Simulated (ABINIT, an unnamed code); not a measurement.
## CsBr (Pm-3m): Raman and infrared activity

Aim: Raman and infrared lines of CsBr (Pm-3m).

Calculated with ABINIT 10.8.3; DFT LDA, scalar-relativistic, plane waves, PseudoDojo norm-conserving pseudopotentials.

Report form: the programs' logs are mostly left out.

The database entry behind the starting cell differs from later determinations by our own check (0.1 to 0.3 % short, probably kX units), so it need not match the best structure at ambient conditions.

### Step 1. Starting point

It takes space group Pm-3m (No. 221, cubic). The conventional cell has a = 4.140 Å, b = 4.140 Å, c = 4.140 Å, α = 90.00°, β = 90.00°, γ = 90.00°. Cs has 8 Br at 3.59 Å nearest. Br has 8 Cs at 3.59 Å nearest. Farther neighbours and most contacts between anions are not listed.

### Step 2. Relaxing the cell and atoms

The harmonic expansion needs vanishing forces, and a free crystal bears no stress, so cell and atoms are brought to rest. Stress is more sensitive to the basis than forces are: the last 3 Ha under the cutoff are smoothed with ecutsm, and the cutoff is raised above that of the later runs.

The starting cell comes from a relaxation made beforehand in the unnamed code (LDA, PseudoDojo NC).

Contents of relax.abi:

```
# relaxation
ionmov 2
optcell 2
dilatmx 1.08
ntime 40
tolmxf 1.0d-05
tolvrs 1.0d-14
prtwf 0
prtden 0
chksymtnons 0

# basis, mesh and filling
ecut 24.0
ecutsm 3.0
ngkpt 6 6 6
nshiftk 1
shiftk 0.0 0.0 0.0
istwfk *1
occopt 1
nband 8
nstep 100
diemac 9.0
prtebands 0
prtgsr 0

# cell and atoms
acell 3*1.0 Angstrom
rprim 
    4.139740315 0.0 0.0
    0.0 4.139740315 0.0
    0.0 0.0 4.139740315
ntypat 2
znucl 55 35
natom 2
typat 1 2
xred 
    0.0 0.0 0.0
    0.5 0.5 0.5
pp_dirpath "./pseudo"
pseudos "Cs.upf, Br.upf"
```

Command:

```console
OMP_NUM_THREADS=1 mpirun -n 2 abinit relax.abi > relax.log
```

Hardware: 2 MPI ranks of Arm Neoverse N1, shared host.

Little changed from the start: no atom moved by 0.005 Å and no cell edge by 0.1 %.

Numbers from this step:

```
volume per atom : 35.43 Å³
pressure        : 5.44e-5 GPa
```

### Step 3. Self-consistent run for the response

First-order wavefunctions inherit every error of the ground state, hence the very tight tolvrs. The mesh is shifted off Γ, since shifted meshes converge sums over the zone faster.

Contents of gs.abi:

```
# ground state
tolvrs 1.0d-16
prtden 1
prtwf 1

# basis, mesh and filling
ecut 18.0
ngkpt 6 6 6
nshiftk 1
shiftk 0.5 0.5 0.5
istwfk *1
occopt 1
nband 8
nstep 100
diemac 9.0
prtebands 0
prtgsr 0

# cell and atoms
acell 3*1.0 Angstrom
rprim 
    4.137990664 0.0 0.0
    0.0 4.137990664 0.0
    0.0 0.0 4.137990664
ntypat 2
znucl 55 35
natom 2
typat 1 2
xred 
    0.0 0.0 0.0
    0.5 0.5 0.5
pp_dirpath "./pseudo"
pseudos "Cs.upf, Br.upf"
```

Command:

```console
OMP_NUM_THREADS=1 mpirun -n 2 abinit gs.abi > gs.log
```

This step gave:

```yaml
pressure: -0.2605 GPa
```

The cell stands at -0.26 GPa: the relaxation ran with a smoothed and higher cutoff and on another k mesh.

### Step 4. The gap at rest

Empty bands on the ground state's density check that the gap assumed so far is there in this cell.

Contents of gap.abi:

```
# empty bands on the ground state's density
iscf -2
getden_filepath "gso_DEN"
tolwfr 1.0d-12
nbdbuf 2
prtwf 0

# basis, mesh and filling
ecut 18.0
ngkpt 6 6 6
nshiftk 1
shiftk 0.0 0.0 0.0
istwfk *1
occopt 1
nband 12
nstep 100
diemac 9.0
prtebands 0
prtgsr 0

# cell and atoms
acell 3*1.0 Angstrom
rprim 
    4.137990664 0.0 0.0
    0.0 4.137990664 0.0
    0.0 0.0 4.137990664
ntypat 2
znucl 55 35
natom 2
typat 1 2
xred 
    0.0 0.0 0.0
    0.5 0.5 0.5
pp_dirpath "./pseudo"
pseudos "Cs.upf, Br.upf"
```

Command:

```console
OMP_NUM_THREADS=1 mpirun -n 2 abinit gap.abi > gap.log
```

Read from the output:

- gap on the k-mesh: 4.530 eV

In this cell the gap on the mesh is 4.5 eV, direct, so fixed occupations hold.

### Step 5. Linear response at Γ

The derivative of the wavefunctions by k comes first, since the response to a field is built on it; then the field and the displacements that symmetry doesn't supply are solved at q = 0. By the 2n+1 theorem the first-order wavefunctions also give third derivatives: Raman tensors and the non-linear susceptibility.

It reads the wavefunctions written in step 3.

Contents of dfpt_gamma.abi:

```
ndtset 3

# common to the responses
getwfk_filepath "gso_WFK"
kptopt 2
nqpt 1
qpt 0.0 0.0 0.0
asr 0
chneut 0

# d/dk
rfelfd1 2
rfdir1 1 1 1
iscf1 -3
tolwfr1 1.0d-20

# displacements, field
rfphon2 1
rfatpol2 1 2
rfdir2 1 1 1
rfelfd2 3
getddk2 1
tolvrs2 1.0d-10
prepanl2 1
prtden2 1

# third order
optdriver3 5
getden_filepath3 "gso_DEN"
get1den3 2
get1wf3 2
getddk3 1
d3e_pert1_elfd3 1
d3e_pert1_phon3 1
d3e_pert1_atpol3 1 2
d3e_pert1_dir3 1 1 1
d3e_pert2_elfd3 1
d3e_pert2_dir3 1 1 1
d3e_pert3_elfd3 1
d3e_pert3_dir3 1 1 1
usepead3 1
tolvrs3 1.0d-10

# basis, mesh and filling
ecut 18.0
ngkpt 6 6 6
nshiftk 1
shiftk 0.5 0.5 0.5
istwfk *1
occopt 1
nband 8
nstep 100
diemac 9.0
prtebands 0
prtgsr 0

# cell and atoms
acell 3*1.0 Angstrom
rprim 
    4.137990664 0.0 0.0
    0.0 4.137990664 0.0
    0.0 0.0 4.137990664
ntypat 2
znucl 55 35
natom 2
typat 1 2
xred 
    0.0 0.0 0.0
    0.5 0.5 0.5
pp_dirpath "./pseudo"
pseudos "Cs.upf, Br.upf"
```

Command:

```console
OMP_NUM_THREADS=1 mpirun -n 2 abinit dfpt_gamma.abi > dfpt_gamma.log
```

This step gave:

```
miss of the charge sum rule                                       : 1.79e-4 e
largest acoustic frequency at the zone centre before the sum rule : 0.14 cm⁻¹
highest optical zone-centre mode (no LO-TO term)                  : 81.19 cm⁻¹
lowest optical zone-centre mode                                   : 81.19 cm⁻¹
mean high-frequency dielectric constant                           : 3.382
largest Born charge in size (third of the trace)                  : 1.331 e
```

Born charge (rows field, columns displacement), before the sum rule (e), principal values of the symmetric part by kind of site:

```tsv
atom	atoms with these values	low	middle	high	mean
Cs1	1	1.33	1.33	1.33	1.33
Br2	1	-1.33	-1.33	-1.33	-1.33
```

In full for Cs1:

```
1.33 0.00 0.00
0.00 1.33 0.00
0.00 0.00 1.33
```

High-frequency dielectric tensor:

```
3.38 0.00 0.00
0.00 3.38 0.00
0.00 0.00 3.38
```

The acoustic modes at Γ come out as far as 0.1 cm⁻¹ from zero, where they should vanish, a small numerical error; the Born charges miss their sum rule by 1.8e-4 e, which is good.

### Step 6. Modes with the sum rule

anaddb reads the merged derivatives, imposes the acoustic sum rule and charge neutrality, and adds the LO-TO term along chosen directions.

Contents of anaddb.abi:

```
ddb_filepath "gamma_DDB"
output_file "anaddb.abo"
outdata_prefix "anaddb"
asr 1
chneut 1
enunit 2
eivec 1
nph1l 1
qph1l 0.0 0.0 0.0 1.0
dieflag 1
nph2l 3
qph2l 
    1.0 0.0 0.0 0.0
    0.0 0.0 1.0 0.0
    1.0 1.0 1.0 0.0
nlflag 1
ramansr 1
alphon 1
prtmbm 1
```

Contents of mrgddb.in:

```
gamma_DDB
merged
3
dfpt_gammao_DS2_DDB
dfpt_gammao_DS3_DDB
gso_DDB
```

Command:

```console
mrgddb < mrgddb.in > mrgddb.log
OMP_NUM_THREADS=1 anaddb anaddb.abi > anaddb.log
```

Numbers from this step:

```
mean static dielectric constant      : 7.121
highest mode moved by the LO-TO term : 117.8 cm⁻¹
```

No LO-TO term; unit eigenvectors of the mass-weighted matrix, from anaddb's displacements. The modes at Γ (shares of kinetic energy by element, %):

```tsv
mode	frequency (cm⁻¹)	symmetry	Cs %	Br %
1	0.0	acoustic	62	38
2	0.0	acoustic	62	38
3	0.0	acoustic	62	38
4	81.2	T1u	38	62
5	81.2	T1u	38	62
6	81.2	T1u	38	62
```

Displacements in mode 4 (81.2 cm⁻¹), the largest set to 1:
```
Cs1  0.00  0.00  0.60
Br2  0.00  0.00 -1.00
```

Trace of the oscillator strength, degenerate modes summed. Lines of the infrared spectrum (strongest = 100):

```tsv
position (cm⁻¹)	lines merged	IR intensity, relative
81	3	100
```

Static dielectric tensor (ions relaxed, fixed cell):

```
7.12 0.00 0.00
0.00 7.12 0.00
0.00 0.00 7.12
```

The rule moves no optical mode by more than 0.1 cm⁻¹.

### Step 7. Cross-check with the unnamed code

The same cell, potentials and cutoff go through another code, on another k mesh. Its k mesh is centred on Γ.

This step: DFT LDA, scalar-relativistic, plane waves, PseudoDojo norm-conserving pseudopotentials (unnamed code).

Contents of input.yaml:

```yaml
crystal:
  lattice:
    - [4.1379906639, 0.0, 0.0]
    - [0.0, 4.1379906639, 0.0]
    - [0.0, 0.0, 4.1379906639]
  atoms:
    - { symbol: Cs, position: [0.0, 0.0, 0.0] }
    - { symbol: Br, position: [0.5, 0.5, 0.5] }
kpoints:
  mp_grid: { grid: [6, 6, 6] }
hamiltonian:
  xc: lda
  pseudopotentials: { kind: nc, accuracy: standard }
scf:
  occupations: { method: fixed }
output:
  eigenvalues: true
basis:
  ecutwfc: 489.805
phonons:
  method: dfpt
  dielectric: true
  rigid_motions: translations
  raman: true
```

Command:

```console
dft run input.yaml --threads 2 --pin off --max-ram 4096MiB --backend cpu --events-out ev --progress --plain --runs-dir out
```

The job ended after 75 s (2 threads; peak memory 0.54 GiB; 2.5 min of CPU time).

This step gave:

| Property | Result |
| --- | --- |
| sum-rule residual before enforcement | 2.48e-5 eV/Å² |
| miss of the charge sum rule | 1.32e-5 e |
| estimated error of the dielectric tensor | 0.007661 |
| estimated error of the Born charges | 0.01000 e |
| highest optical zone-centre mode (no LO-TO term) | 81.16 cm⁻¹ |
| lowest optical zone-centre mode | 81.16 cm⁻¹ |
| mean high-frequency dielectric constant | 3.384 |
| mean static dielectric constant | 7.126 |

Transverse modes. Lines of the infrared spectrum (strongest = 100):

```tsv
position (cm⁻¹)	label	IR intensity ((D/Å)²/amu), degenerate modes summed, relative
81	T1u	100
```

### Step 8. Side by side: ABINIT PseudoDojo and the unnamed code, PseudoDojo

Numbers from this step:

* root-mean-square difference: 0.03 cm⁻¹
* largest difference: 0.03 cm⁻¹

Frequencies side by side, by row:

```tsv
q (reciprocal lattice)	mode	ABINIT PseudoDojo (cm⁻¹)	unnamed code, PseudoDojo (cm⁻¹)
0 0 0	1	0	0
0 0 0	2	0	0
0 0 0	3	0	0
0 0 0	4	81.19	81.16
0 0 0	5	81.19	81.16
0 0 0	6	81.19	81.16
```

The two runs side by side. Further quantities:

```tsv
quantity	ABINIT PseudoDojo	unnamed code, PseudoDojo
mean ε∞	3.382	3.384
largest Born charge in size (e; the first before, the second after the charge sum rule)	1.331	1.331
summed IR intensity ((D/Å)²/amu)	2.456	2.457
summed Raman activity (Å⁴/amu)	0	0
```

At the zone centre the largest difference (acoustic modes at Γ apart) is 0.04 % of the highest mode.

### Step 9. Summary of results

```yaml
space_group_after_relaxation: Pm-3m
volume_per_atom: 35.4 Å³
highest_optical_zone_centre_mode_no_lo_to_term: 81.2 cm⁻¹
highest_mode_moved_by_the_lo_to_term: 117.8 cm⁻¹
mean_high_frequency_dielectric_constant: 3.38
largest_born_charge_in_size_third_of_the_trace: 1.33 e
mean_static_dielectric_constant: 7.12
imaginary_optical_modes_at_the_zone_centre_no_q_mesh_in_this_session: none
largest_difference_from_dft_pseudodojo: 0.03 cm⁻¹
```

No mode is Raman active in this structure; the strongest infrared line lies at 81 cm⁻¹. At the LDA level the optical modes of CsBr (Pm-3m) at the zone centre (no LO-TO term) lie at 81 cm⁻¹. Along the directions run, the highest mode that the macroscopic field moves lies at 118 cm⁻¹. Lattice motion raises the mean dielectric constant from 3.382 to 7.121. The Born charge of Br is -1.331 e against a formal charge of -1, somewhat above it. The Lyddane-Sachs-Teller relation holds: (ωLO/ωTO)² is 2.11 and ε₀/ε∞ is 2.11. ABINIT PseudoDojo and the unnamed code, PseudoDojo agree to 0.03 cm⁻¹ (0.04 % of the highest mode compared) on all solved modes but the acoustic ones at Γ, without the LO-TO term. These are harmonic frequencies at zero temperature: anharmonic shifts and linewidths and thermal expansion are left out. Spin-orbit coupling is left out, which can matter for the heavy elements here. The unnamed code warns that the cutoff lies 25 % under the one recommended for these files; agreement at one cutoff is not convergence.

[Host names and launcher messages were left out of these logs when they were recorded.]

[Logs are printed without paths, hosts, clocks, repeated set-up lines and the standing remarks that a program may print on its own settings, such as how far it seeks lower states.]

[Hosts, paths, dates, database ids (printed as entryN), source tags and the programs' standing remarks are cut or masked in the printed files.]
